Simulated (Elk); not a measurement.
# Optical spectrum of BeSe, level by level, part 2 of 2

Aim: to see which settings the spectrum of BeSe depends on, and what each costs. The cell comes from an older database entry, whose edges can differ from later determinations, mostly by under a per cent.

Elk 11.2.3 (patched build); DFT, LDA, all-electron APW+lo, Dirac cores, scalar-relativistic bands, independent-particle optical response without local fields.

So far. Step 8 (Ground state with TB-mBJ): With TB-mBJ the gap on the mesh is 3.50 eV, against 2.44 eV in the first ground state. Step 9 (Functional TB-mBJ): ε∞ goes from 6.65 to 5.50 and the main peak goes from 6.07 to 6.88 eV, at 3.7 times the base run's time with the bands' step included (this step alone took 2.4 s, against 2.3 s).

The database entry behind the starting cell differs from later determinations by our own check (about 1.3 % short), so it need not match the best structure at ambient conditions.

## (10) RPA with local fields, TB-mBJ

The induced potential is part of this response.

This step: DFT, mBJ, all-electron APW+lo, Dirac cores, scalar-relativistic bands, RPA, optical limit (Elk 11.2.3 (patched build)).

The input, elk.in:

```
tasks
  320

fxctype
  1

gmaxrf
  2.0

optcomp
  1 1

xctype
  100 208 12

metagga
  .true.

nempty
  12

lorbcnd
  .true.

rgkmax
  7.0

swidth
  0.0055124

wplot
  400 100 0
  0.0 0.58799

sppath
  './'

avec
  0.000000000000 4.790455725926 4.790455725926
  4.790455725926 0.000000000000 4.790455725926
  4.790455725926 4.790455725926 0.000000000000

atoms
  2
  'Se.in'
  1
  0.750000000000 0.750000000000 0.750000000000   0.000 0.000 0.000
  'Be.in'
  1
  0.000000000000 0.000000000000 0.000000000000   0.000 0.000 0.000

ngridk
  11 11 11
```

On the command line:

```bash
OMP_NUM_THREADS=4 elk
```

Numbers of over 12 decimals in the logs are rounded to 6 here.

Output:

```text
┌─────────────────────────────────┐
│ Elk code version 11.2.3 started │
└─────────────────────────────────┘

Info(readinput): parameters set by metagga option
 lmaxi : 2
 gmaxvr :    16.00000000
 nrmtscf :    3.000000000
 msmgmt : 4
 epspot :    1000000.000
 epsengy :   0.1000000000E-05
 rminall :   0.1000000000E-04

┌────────────────────┐
│ Current task : 320 │
└────────────────────┘
Info(checkmt): changed muffin-tin radius of species 1 (Se) from   2.4000 to   2.3421
Info(checkmt): changed muffin-tin radius of species 2 (Be) from   1.8000 to   1.7566

Info(findsymcrys): atomic basis shift (lattice) :
  0.2500000000      0.2500000000      0.2500000000
See GEOMETRY.OUT for new atomic positions

Info(tddftlr):
 Dielectric tensor written to EPSILON_TDDFT_ij.OUT
 Inverse written to EPSINV_TDDFT_ij.OUT
 Macroscopic part written to EPSM_TDDFT_ij.OUT
 for components
  i = 1, j = 1

 Faraday angle parameters Δδ and Δβ written to FARADAY.OUT
 MOKE Kerr angle written to KERR_TDDFT.OUT
 Magnetic linear dichroism (MLD) spectrum written to MLD.OUT

 Note that the q-vector is zero and therefore the head of the
 tensor is a 3 × 3 matrix and the wings are 3 × ngrf matrices

┌──────────────────┐
│ Elk code stopped │
└──────────────────┘
```

It took 4.3 min on 4 threads of Arm Neoverse N1, shared host; peak memory 0.09 GiB.

This step gave:

* electronic dielectric constant ε∞, mean over x, y and z (by symmetry where fewer were run): 4.780
* main peak of Im epsilon, first axis: 6.942 eV

TB-mBJ gaps from this build of Elk lie 0.1 to 0.25 eV off published all-electron values in test cases.

The runs together. Table of Im ε by photon energy; read off at these points:

| photon energy (eV) | functional TB-mBJ | RPA with local fields, TB-mBJ |
| --- | --- | --- |
| 0.00 | 0 | - |
| 0.50 | 0.0118 | 0.00932 |
| 1.00 | 0.0244 | 0.0192 |
| 1.50 | 0.0385 | 0.0302 |
| 2.00 | 0.0553 | 0.0433 |
| 2.50 | 0.0764 | 0.0596 |
| 3.00 | 0.105 | 0.0812 |
| 3.50 | 0.145 | 0.112 |
| 4.00 | 0.207 | 0.158 |
| 4.50 | 0.315 | 0.239 |
| 5.00 | 0.544 | 0.406 |
| 5.50 | 1.31 | 0.957 |
| 6.00 | 6.61 | 4.68 |
| 6.50 | 12.2 | 8.54 |
| 6.88 | 20.0 | 14.7 |
| 7.00 | 18.4 | 14.7 |
| 7.50 | 15.1 | 11.0 |
| 7.72 | 15.8 | 11.9 |
| 8.00 | 11.9 | 11.0 |
| 8.50 | 7.86 | 7.56 |
| 9.00 | 4.71 | 4.34 |
| 9.50 | 4.94 | 4.12 |
| 10.00 | 4.63 | 4.70 |
| 10.50 | 3.11 | 3.88 |
| 11.00 | 1.96 | 2.17 |
| 11.50 | 2.03 | 2.04 |
| 12.00 | 2.22 | 2.14 |
| 12.50 | 1.79 | 1.96 |
| 13.00 | 1.65 | 2.02 |
| 13.50 | 1.28 | 1.46 |
| 14.00 | 1.11 | 1.43 |
| 14.50 | 0.829 | 1.06 |
| 15.00 | 0.799 | 0.867 |
| 15.50 | 0.756 | 0.866 |

Against “functional TB-mBJ”: ε∞ goes from 5.50 to 4.78 and the main peak goes from 6.88 to 6.94 eV, at 3.5 times that run's time with the bands' step included (this step alone took 4.3 min, against 2.4 s).

## (11) Bootstrap kernel, TB-mBJ

This step: DFT, mBJ, all-electron APW+lo, Dirac cores, scalar-relativistic bands, linear-response TDDFT with the bootstrap kernel, optical limit (Elk 11.2.3 (patched build)).

elk.in: that of step 10 with these lines changed.

```diff
@@ -4,3 +4,3 @@
 fxctype
-  1
+  210
```

On the command line:

```bash
OMP_NUM_THREADS=4 elk
```

Output:

```text
┌─────────────────────────────────┐
│ Elk code version 11.2.3 started │
└─────────────────────────────────┘

Info(readinput): parameters set by metagga option
 lmaxi : 2
 gmaxvr :    16.00000000
 nrmtscf :    3.000000000
 msmgmt : 4
 epspot :    1000000.000
 epsengy :   0.1000000000E-05
 rminall :   0.1000000000E-04

┌────────────────────┐
│ Current task : 320 │
└────────────────────┘
Info(checkmt): changed muffin-tin radius of species 1 (Se) from   2.4000 to   2.3421
Info(checkmt): changed muffin-tin radius of species 2 (Be) from   1.8000 to   1.7566

[...]
Info(tddftlr): done 10 bootstrap iterations
 head of matrix v⁻¹⸍² f_xc v⁻¹⸍² :   0.1527674413
  multiplied by -4π gives α :   -1.919732286

Info(tddftlr):
 Dielectric tensor written to EPSILON_TDDFT_ij.OUT
 Inverse written to EPSINV_TDDFT_ij.OUT
 Macroscopic part written to EPSM_TDDFT_ij.OUT
 for components
  i = 1, j = 1

 Faraday angle parameters Δδ and Δβ written to FARADAY.OUT
 MOKE Kerr angle written to KERR_TDDFT.OUT
 Magnetic linear dichroism (MLD) spectrum written to MLD.OUT

 Note that the q-vector is zero and therefore the head of the
 tensor is a 3 × 3 matrix and the wings are 3 × ngrf matrices

┌──────────────────┐
│ Elk code stopped │
└──────────────────┘
```

Wall time 4.4 min (4 threads); peak memory 0.09 GiB; 17 min of CPU time.

Read-outs, printed or worked out from the files:

```
electronic dielectric constant ε∞, mean over x, y and z (by symmetry where fewer were run) : 5.367
main peak of Im epsilon, first axis                                                        : 6.730 eV
```

TB-mBJ gaps from this build of Elk lie 0.1 to 0.25 eV off published all-electron values in test cases.

The runs together. Im ε against photon energy; read off at these points:

| photon energy (eV) | RPA with local fields, TB-mBJ | bootstrap kernel, TB-mBJ |
| --- | --- | --- |
| 0.50 | 0.00932 | 0.0125 |
| 1.00 | 0.0192 | 0.0258 |
| 1.50 | 0.0302 | 0.0410 |
| 2.00 | 0.0433 | 0.0593 |
| 2.50 | 0.0596 | 0.0829 |
| 3.00 | 0.0812 | 0.115 |
| 3.50 | 0.112 | 0.163 |
| 4.00 | 0.158 | 0.241 |
| 4.50 | 0.239 | 0.386 |
| 5.00 | 0.406 | 0.724 |
| 5.50 | 0.957 | 2.10 |
| 6.00 | 4.68 | 12.8 |
| 6.50 | 8.54 | 16.5 |
| 6.72 | 11.6 | 19.3 |
| 7.00 | 14.7 | 13.5 |
| 7.50 | 11.0 | 10.6 |
| 7.80 | 12.3 | 9.99 |
| 8.00 | 11.0 | 7.83 |
| 8.50 | 7.56 | 5.34 |
| 9.00 | 4.34 | 3.42 |
| 9.50 | 4.12 | 3.59 |
| 9.84 | 5.33 | 4.48 |
| 10.00 | 4.70 | 3.84 |
| 10.50 | 3.88 | 2.97 |
| 11.00 | 2.17 | 1.78 |
| 11.50 | 2.04 | 1.77 |
| 12.00 | 2.14 | 1.91 |
| 12.50 | 1.96 | 1.73 |
| 13.00 | 2.02 | 1.78 |
| 13.50 | 1.46 | 1.30 |
| 14.00 | 1.43 | 1.27 |
| 14.50 | 1.06 | 0.946 |
| 15.00 | 0.867 | 0.799 |
| 15.50 | 0.866 | 0.803 |

Against “RPA with local fields, TB-mBJ”: ε∞ goes from 4.78 to 5.37 and the main peak goes from 6.94 to 6.73 eV, at about the same cost with the bands' step included (this step alone took 4.4 min, against 4.3 min).

## (12) Ground state with TB-mBJ and spin-orbit coupling

This step: DFT, mBJ, all-electron APW+lo, Dirac cores, scalar-relativistic bands with second-variational spin-orbit coupling, ground state (Elk 11.2.3 (patched build)).

elk.in: that of step 11 with these lines changed.

```diff
@@ -1,12 +1,4 @@
 tasks
-  320
-
-fxctype
-  210
-
-gmaxrf
-  2.0
-
-optcomp
-  1 1
+  1
+  120
 
@@ -27,8 +19,16 @@
 
+spinorb
+  .true.
+
+cmagz
+  .true.
+
 swidth
-  0.0055124
+  0.0018375
 
-wplot
-  400 100 0
-  0.0 0.58799
+maxscl
+  100
+
+epsengy
+  1e-05
```

On the command line:

```bash
OMP_NUM_THREADS=4 elk
```

Output:

```text
tial                :  -0.5107143906E-21
 muffin-tins
  species : 1 (Se)
   atom 1                    :  -0.1948127287E-22
  species : 2 (Be)
   atom 1                    :   0.3128748726E-23
 total in muffin-tins        :  -0.1635252415E-22
 total moment                :  -0.5270669147E-21

Tran-Blaha '09 constant c :    1.219524246

┌─────────────────┐
│ Loop number : 2 │
└─────────────────┘

Energies :
 Fermi                       :     0.210722
 sum of occupied eigenvalues :     -1417.1376413997
[...]
total charge                :    38.00000000
 error                       :   0.1114916459E-02

Moments :
 interstitial                :   0.4377321096E-20
 muffin-tins
  species : 1 (Se)
   atom 1                    :  -0.1340056496E-21
  species : 2 (Be)
   atom 1                    :   0.6541005720E-23
 total in muffin-tins        :  -0.1274646439E-21
 total moment                :   0.4249856452E-20

Tran-Blaha '09 constant c :    1.219524084

┌──────────────────────────────┐
│ Self-consistent loop stopped │
└──────────────────────────────┘

Warning : core states of species 2 leak from the muffin-tin :   0.1097065205E-02

Wrote STATE.OUT
[key lines of the parts left out:]
total energy                :     -2353.8972801653
```

Elapsed: 71 s, on 4 threads; peak memory 0.33 GiB.

This step gave:

| Property | Result |
| --- | --- |
| Fermi energy | 5.734 eV |
| gap on the k-mesh | 3.372 eV |
| direct gap on the mesh | 5.666 eV |
| total moment | 4.25e-21 μB |

With TB-mBJ and spin-orbit coupling the gap on the mesh is 3.37 eV, against 2.44 eV in the first ground state.

## (13) Spin-orbit coupling, TB-mBJ

Does spin-orbit coupling matter here? It needs spinor wave functions, so it costs several times more.

This step: DFT, mBJ, all-electron APW+lo, Dirac cores, scalar-relativistic bands with second-variational spin-orbit coupling, independent-particle optical response without local fields (Elk 11.2.3 (patched build)).

elk.in: that of step 12 with these lines changed.

```diff
@@ -1,4 +1,6 @@
 tasks
-  1
-  120
+  121
+
+optcomp
+  1 1
 
@@ -26,9 +28,7 @@
 swidth
-  0.0018375
+  0.0055124
 
-maxscl
-  100
-
-epsengy
-  1e-05
+wplot
+  400 100 0
+  0.0 0.58799
```

On the command line:

```bash
OMP_NUM_THREADS=4 elk
```

Output:

```text
┌─────────────────────────────────┐
│ Elk code version 11.2.3 started │
└─────────────────────────────────┘

Info(readinput): parameters set by metagga option
 lmaxi : 2
 gmaxvr :    16.00000000
 nrmtscf :    3.000000000
 msmgmt : 4
 epspot :    1000000.000
 epsengy :   0.1000000000E-05
 rminall :   0.1000000000E-04

┌────────────────────┐
│ Current task : 121 │
└────────────────────┘

Warning(chksvso): spin-orbit splittings by the second variation are low [figures from our tests cut]: local-orbitals by j (lorbdm 7 and 8, zora) mend levels alone
Info(checkmt): changed muffin-tin radius of species 1 (Se) from   2.4000 to   2.3421
Info(checkmt): changed muffin-tin radius of species 2 (Be) from   1.8000 to   1.7566

Info(findsymcrys): atomic basis shift (lattice) :
  0.2500000000      0.2500000000      0.2500000000
See GEOMETRY.OUT for new atomic positions

Info(dielectric):
 dielectric tensor written to EPSILON_ij.OUT
 optical conductivity written to SIGMA_ij.OUT
 for components
  i = 1, j = 1

┌──────────────────┐
│ Elk code stopped │
└──────────────────┘
```

Wall time 8.9 s (4 threads); peak memory 0.04 GiB; 35 s of CPU time.

Read-outs, printed or worked out from the files:

```
electronic dielectric constant ε∞, mean over x, y and z (by symmetry where fewer were run) : 5.500
main peak of Im epsilon, first axis                                                        : 6.861 eV
```

TB-mBJ gaps from this build of Elk lie 0.1 to 0.25 eV off published all-electron values in test cases.

The runs together. The Im ε by photon energy; read off at these points:

| photon energy (eV) | functional TB-mBJ | spin-orbit coupling, TB-mBJ |
| --- | --- | --- |
| 0.00 | 0 | 0 |
| 0.50 | 0.0118 | 0.0119 |
| 1.00 | 0.0244 | 0.0245 |
| 1.50 | 0.0385 | 0.0386 |
| 2.00 | 0.0553 | 0.0555 |
| 2.50 | 0.0764 | 0.0767 |
| 3.00 | 0.105 | 0.105 |
| 3.50 | 0.145 | 0.146 |
| 4.00 | 0.207 | 0.209 |
| 4.50 | 0.315 | 0.319 |
| 5.00 | 0.544 | 0.558 |
| 5.50 | 1.31 | 1.47 |
| 6.00 | 6.61 | 6.55 |
| 6.50 | 12.2 | 12.3 |
| 6.88 | 20.0 | 19.0 |
| 7.00 | 18.4 | 17.8 |
| 7.50 | 15.1 | 15.1 |
| 7.72 | 15.8 | 15.6 |
| 8.00 | 11.9 | 11.7 |
| 8.50 | 7.86 | 7.46 |
| 9.00 | 4.71 | 4.80 |
| 9.50 | 4.94 | 4.94 |
| 10.00 | 4.63 | 4.69 |
| 10.50 | 3.11 | 3.20 |
| 11.00 | 1.96 | 2.01 |
| 11.50 | 2.03 | 2.04 |
| 12.00 | 2.22 | 2.20 |
| 12.50 | 1.79 | 1.79 |
| 13.00 | 1.65 | 1.67 |
| 13.50 | 1.28 | 1.30 |
| 14.00 | 1.11 | 1.13 |
| 14.50 | 0.829 | 0.824 |
| 15.00 | 0.799 | 0.795 |
| 15.50 | 0.756 | 0.739 |

Against “functional TB-mBJ”: ε∞ stays at 5.50 and the main peak goes from 6.88 to 6.86 eV, in 78 % of that run's time with the bands' step included (this step alone took 8.9 s, against 2.4 s). Some of the saving comes from restarting its ground state from the converged density.

## (14) Cost and result

Times include the step that made the bands; memory is that of the last step alone.

Times are for 4 threads of Arm Neoverse N1, shared host. Results by setting:

| no. | run | electronic dielectric constant ε∞, mean over x, y and z (by symmetry where fewer were run) | main peak of Im epsilon, first axis (eV) | time | memory (GiB) |
| --- | --- | --- | --- | --- | --- |
| 1 | independent particles | 6.647 | 6.068 | 27 s | 0.03 |
| 2 | RPA with local fields | 5.858 | 6.135 | 3.2 min | 0.06 |
| 3 | bootstrap kernel | 6.495 | 5.967 | 3.1 min | 0.05 |
| 4 | functional PBE | 6.495 | 6.150 | 29 s | 0.03 |
| 5 | functional TB-mBJ | 5.497 | 6.881 | 1.7 min | 0.04 |
| 6 | RPA with local fields, TB-mBJ | 4.780 | 6.942 | 6 min | 0.09 |
| 7 | bootstrap kernel, TB-mBJ | 5.367 | 6.730 | 6.1 min | 0.09 |
| 8 | spin-orbit coupling, TB-mBJ | 5.500 | 6.861 | 79 s | 0.04 |

## (15) Outcome

```yaml
electronic_dielectric_constant_eps_infinity_mean_over_x_y_and_z_by_symmetry_where_fewer_were_run_independent_particles: 6.65
main_peak_of_im_epsilon_first_axis: 6.07 eV
```

What this shows: ε∞ moves most in “RPA with local fields, TB-mBJ” (-28 %), “bootstrap kernel, TB-mBJ, local fields included” (-19 %) and “functional TB-mBJ” (-17 %). It changes by under 1 % in “spin-orbit coupling, TB-mBJ, against functional TB-mBJ”. On the mesh the gap is 2.44 eV and the least direct gap 4.49 eV, so on this mesh the band edges lie at different points. With PBE the gap on the mesh is 2.59 eV, against 2.44 eV in the first ground state. With TB-mBJ the gap on the mesh is 3.50 eV, against 2.44 eV in the first ground state. With TB-mBJ and spin-orbit coupling the gap on the mesh is 3.37 eV, against 2.44 eV in the first ground state. Across the runs of step 14 the electronic dielectric constant ε∞, mean over x, y and z (by symmetry where fewer were run) runs from 4.78 (RPA with local fields, TB-mBJ) to 6.65 (independent particles), while the wall time spans a factor of 13. In the base spectrum excitons and phonon-assisted transitions are missing, and so are local fields; LDA gaps are as a rule too small, which pulls the onset down and ε∞ up. Long-range and bootstrap kernels model the attraction of electron and hole only roughly. The sum runs over mesh points, so small or evenly spaced maxima can still be ripples of the mesh.

[Machine, clock and banner lines and Python warnings are left out of the logs.]

[Logs are printed without paths, hosts, clocks, repeated set-up lines and the standing remarks that a program may print on its own settings, such as how far it seeks lower states.]

[Hosts, paths, dates, database ids (printed as entryN), source tags and the programs' standing remarks are cut or masked in the printed files.]
